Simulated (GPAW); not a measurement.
# Optical response of GaP

Aim: the dielectric function of GaP, and the optical constants that follow from it.

Method: DFT, PBE, plane-wave PAW (GPAW data sets), scalar-relativistic, RPA, optical limit, in GPAW 26.7.0.

Most raw output is cut from this account.

## (1) Set-up

The structure is cubic, space group F-43m (No. 216). The conventional cell has a = 5.451 Å, b = 5.451 Å, c = 5.451 Å, α = 90.00°, β = 90.00°, γ = 90.00°. Nearest to Ga lie 4 P at 2.36 Å. Nearest to P lie 4 Ga at 2.36 Å. Farther neighbours are not listed.

Structure file:

```cif
data_structure
_symmetry_space_group_name_H-M 'P 1'
_symmetry_Int_Tables_number 1
_cell_length_a 3.8541
_cell_length_b 3.8541
_cell_length_c 3.8541
_cell_angle_alpha 60.000
_cell_angle_beta 60.000
_cell_angle_gamma 60.000
_cell_volume 40.48
loop_
_atom_site_label
_atom_site_type_symbol
_atom_site_fract_x
_atom_site_fract_y
_atom_site_fract_z
_atom_site_occupancy
Ga1 Ga 0.00000 0.00000 0.00000 1
P2 P 0.75000 0.75000 0.75000 1
```

## (2) Ground state

First the ground state: is it a metal or has it a gap?

This step: DFT, PBE, plane-wave PAW (GPAW data sets), scalar-relativistic, ground state (GPAW 26.7.0).

The input, gs.py:

```python
from ase import Atoms
from ase.dft.bandgap import bandgap
from gpaw import GPAW, PW, FermiDirac

atoms = Atoms(['Ga', 'P'],
              cell=[[0.000000000000, 2.725250000000, 2.725250000000],
                    [2.725250000000, 0.000000000000, 2.725250000000],
                    [2.725250000000, 2.725250000000, 0.000000000000]],
              scaled_positions=[[0.000000000000, 0.000000000000, 0.000000000000],
                                [0.750000000000, 0.750000000000, 0.750000000000]],
              pbc=[True, True, True])
atoms.calc = GPAW(mode=PW(500), xc='PBE', kpts={'size': (8, 8, 8), 'gamma': True},
                  occupations=FermiDirac(0.05), maxiter=150, txt='gs.txt')
print('energy (eV)', atoms.get_potential_energy())
print('Fermi level (eV)', atoms.calc.get_fermi_level())
print('valence electrons', atoms.calc.get_number_of_electrons())
print('gap (eV)', bandgap(atoms.calc, output=None)[0])
print('direct gap (eV)', bandgap(atoms.calc, direct=True, output=None)[0])
atoms.calc.write('gs.gpw')
```

Started as:

```bash
> OMP_NUM_THREADS=1 python gs.py
```

Elapsed: 4.3 s, on 1 thread of Arm Neoverse V1, shared host; peak memory 0.13 GiB.

This step gave:

| Quantity | Value |
| --- | --- |
| energy | -9.037 eV |
| Fermi energy | 5.757 eV |
| gap on the k-mesh | 1.668 eV |
| direct gap on the mesh | 1.895 eV |
| electrons | 8 |

There is a gap, 1.67 eV on this mesh (points off the mesh can give less), so no carriers' term is needed.

## (3) Bands for the response

At the fixed density, many empty bands are solved on the mesh of the response, since the spectrum sums over them.

This step: DFT, PBE, plane-wave PAW (GPAW data sets), scalar-relativistic, bands at fixed density (GPAW 26.7.0).

The input, nscf.py:

```python
from ase.dft.bandgap import bandgap
from gpaw import GPAW, FermiDirac

calc = GPAW('gs.gpw').fixed_density(kpts={'size': (15, 15, 15), 'gamma': True}, nbands=46, convergence={'bands': 40},
                                    occupations=FermiDirac(0.001), txt='nscf.txt')
print('gap (eV)', bandgap(calc, output=None)[0])
print('direct gap (eV)', bandgap(calc, direct=True, output=None)[0])
print('top band over the Fermi level (eV)', min(calc.get_eigenvalues(kpt=k)[39] for k in range(len(calc.get_ibz_k_points()))) - calc.get_fermi_level())
calc.write('full.gpw', mode='all')
```

Started as:

```bash
> OMP_NUM_THREADS=1 python nscf.py
```

It took 1.8 min on 1 thread; peak memory 0.25 GiB.

This step gave:

| Item | Value |
| --- | --- |
| gap on the k-mesh | 1.630 eV |

## (4) Dielectric function, RPA

Local fields let the induced charge screen the field inside the cell, which as a rule lowers ε, most along directions where the density is uneven.

This step: DFT, PBE, plane-wave PAW (GPAW data sets), scalar-relativistic, RPA, optical limit (GPAW 26.7.0).

The input, df.py:

```python
from gpaw.response.df import DielectricFunction

df = DielectricFunction('full.gpw', frequencies={'type': 'nonlinear', 'domega0': 0.03, 'omega2': 8},
                        ecut=60,
                        eta=0.2,
                        nbands=40,
                        txt='df.txt')
for direction in ['x']:
    df.get_dielectric_function(xc='RPA', direction=direction, filename=f'df_{direction}.csv')
```

Started as:

```bash
> OMP_NUM_THREADS=1 python df.py
```

It took 8.4 s on 1 thread; peak memory 0.26 GiB.

Read-outs, printed or worked out from the files:

* electronic dielectric constant ε∞, mean over x, y and z (by symmetry where fewer were run): 9.436
* main peak of Im epsilon, first axis: 4.540 eV
* centre of weight of the strongest loss peak in the window: 17.23 eV

Values under the direct gap are tails of Lorentzian lines. Table of Im ε, E ∥ x by photon energy; read off at these points:

```csv
photon energy (eV),"Im ε, E ∥ x"
0.0,0
1.0,0.236
2.0,1.17
3.0,8.19
4.0,13.0
4.6,19.3
5.0,16.4
6.0,9.03
7.0,4.39
8.0,3.00
9.0,2.24
10.0,1.62
11.0,1.21
12.0,0.869
13.0,0.619
14.0,0.498
15.0,0.403
16.0,0.330
17.0,0.323
18.0,0.308
19.0,0.202
20.0,0.163
21.0,0.135
22.0,0.117
23.0,0.118
24.0,0.0973
25.0,0.0817
26.0,0.0662
27.0,0.0629
28.0,0.0604
29.0,0.0512
30.0,0.0367
31.0,0.0330
32.0,0.0347
33.0,0.0290
34.0,0.0198
35.0,0.0174
36.0,0.0138
```

Table of Re ε, E ∥ x by photon energy:

```csv
photon energy (eV),"Re ε, E ∥ x"
0,9.44
2,12.1
4,10.4
6,-2.36
8,-2.88
10,-1.49
12,-0.937
14,-0.353
16,-0.0489
18,0.161
20,0.285
22,0.431
24,0.507
26,0.579
28,0.638
30,0.681
32,0.724
34,0.752
36,0.783
```

Refractive index n and extinction k against photon energy:

```csv
photon energy (eV),n,k
0,3.07,0
1,3.16,0.0374
2,3.49,0.168
3,3.86,1.06
4,3.68,1.77
5,2.58,3.17
6,1.87,2.42
7,1.02,2.16
8,0.799,1.88
9,0.705,1.59
10,0.594,1.36
11,0.496,1.22
12,0.413,1.05
13,0.350,0.884
14,0.359,0.694
15,0.347,0.581
16,0.378,0.438
17,0.440,0.367
18,0.504,0.306
19,0.477,0.212
20,0.554,0.147
21,0.609,0.111
22,0.663,0.0883
23,0.695,0.0849
24,0.716,0.0680
25,0.742,0.0551
26,0.762,0.0434
27,0.786,0.0400
28,0.800,0.0377
29,0.810,0.0317
30,0.826,0.0222
31,0.841,0.0196
32,0.851,0.0204
33,0.858,0.0169
34,0.867,0.0114
35,0.877,0.00991
36,0.885,0.00781
```

Values under the direct gap are tails of Lorentzian lines. Table of loss function −Im 1/ε at q → 0, E ∥ x by energy loss; read off at these points:

energy loss (eV), loss function −Im 1/ε at q → 0, E ∥ x and a bar:
```
      0.0       0.00 
      1.0       0.00 
      2.0       0.01 
      3.0       0.03 
      4.0       0.05 
      5.0       0.06 #
      6.0       0.10 #
      7.0       0.14 #
      8.0       0.17 ##
      9.0       0.25 ##
     10.0       0.33 ###
     11.0       0.40 ####
     12.0       0.53 #####
     13.0       0.76 #######
     14.0       1.34 ############
     15.0       1.93 ##################
     16.0       2.96 ###########################
     16.2       3.22 ##############################
     17.0       3.00 ############################
     17.4       3.26 ##############################
     18.0       2.55 #######################
     18.4       3.00 ############################
     19.0       2.72 #########################
     20.0       1.51 ##############
     21.0       0.92 ########
     22.0       0.59 #####
     23.0       0.49 #####
     24.0       0.36 ###
     25.0       0.27 ##
     26.0       0.20 ##
     27.0       0.16 ##
     28.0       0.15 #
     29.0       0.12 #
     30.0       0.08 #
     31.0       0.07 #
     32.0       0.07 #
     33.0       0.05 
     34.0       0.04 
     35.0       0.03 
     36.0       0.02
```

Table of reflectivity at normal incidence, E ∥ x by photon energy; read off at these points:

```csv
photon energy (eV),"reflectivity at normal incidence, E ∥ x (%)"
0.0,25.9
1.0,26.9
2.0,30.8
3.0,37.6
4.0,41.2
5.0,54.9
6.0,46.9
6.7,56.9
7.0,53.4
8.0,52.7
9.0,48.0
10.0,45.8
11.0,46.9
11.5,49.0
12.0,46.8
13.0,46.2
14.0,38.4
15.0,35.4
16.0,27.7
17.0,20.3
18.0,14.4
19.0,14.3
20.0,9.07
21.0,6.36
22.0,4.39
23.0,3.48
24.0,2.90
25.0,2.29
26.0,1.88
27.0,1.48
28.0,1.28
29.0,1.14
30.0,0.927
31.0,0.759
32.0,0.658
33.0,0.595
34.0,0.509
35.0,0.432
36.0,0.373
```

From ε follow the optical constants at some laser and lamp lines:

```csv
wavelength (nm),n,k,R (%),1/α
1064,3.19,0.047,27.3,1.8 µm
800,3.30,0.079,28.7,801 nm
633,3.47,0.161,30.6,314 nm
532,3.69,0.316,33.2,134 nm
405,3.84,1.110,37.7,29 nm
365,3.75,1.330,38.4,22 nm
193,1.44,2.632,55.2,5.8 nm
```

Below the direct gap, k and the depth come from the tails of the Lorentzian lines, not from transitions.

Rows near the edge hang on the gap, which this functional as a rule makes too small, and phonon-assisted absorption is left out.

## (5) Results

| Quantity | Value |
| --- | --- |
| electronic dielectric constant ε∞, mean over x, y and z (by symmetry where fewer were run) (RPA) | 9.44 |
| main peak of Im epsilon, first axis | 4.54 eV |
| centre of weight of the strongest loss peak in the window, first axis | 17.2 eV |

In words: At this level (PBE, RPA) GaP has ε∞ = 9.44 and n = 3.12 at 1550 nm, and Im ε peaks at 4.5 eV. On the mesh the gap is 1.63 eV and the least direct gap 1.89 eV, so on this mesh the band edges lie at different points. Local fields change the static value along x from 10.52 to 9.44 (-10 %). Excitons and phonon-assisted transitions are missing; PBE gaps are as a rule too small, which pulls the onset down and ε∞ up. The sum runs over mesh points, so small or evenly spaced maxima can still be ripples of the mesh.

[Machine, clock and banner lines and Python warnings are left out of the logs.]

[Logs are printed without paths, hosts, clocks, repeated set-up lines and the standing remarks that a program may print on its own settings, such as how far it seeks lower states.]

[Hosts, paths, dates, database ids (printed as entryN), source tags and the programs' standing remarks are cut or masked in the printed files.]
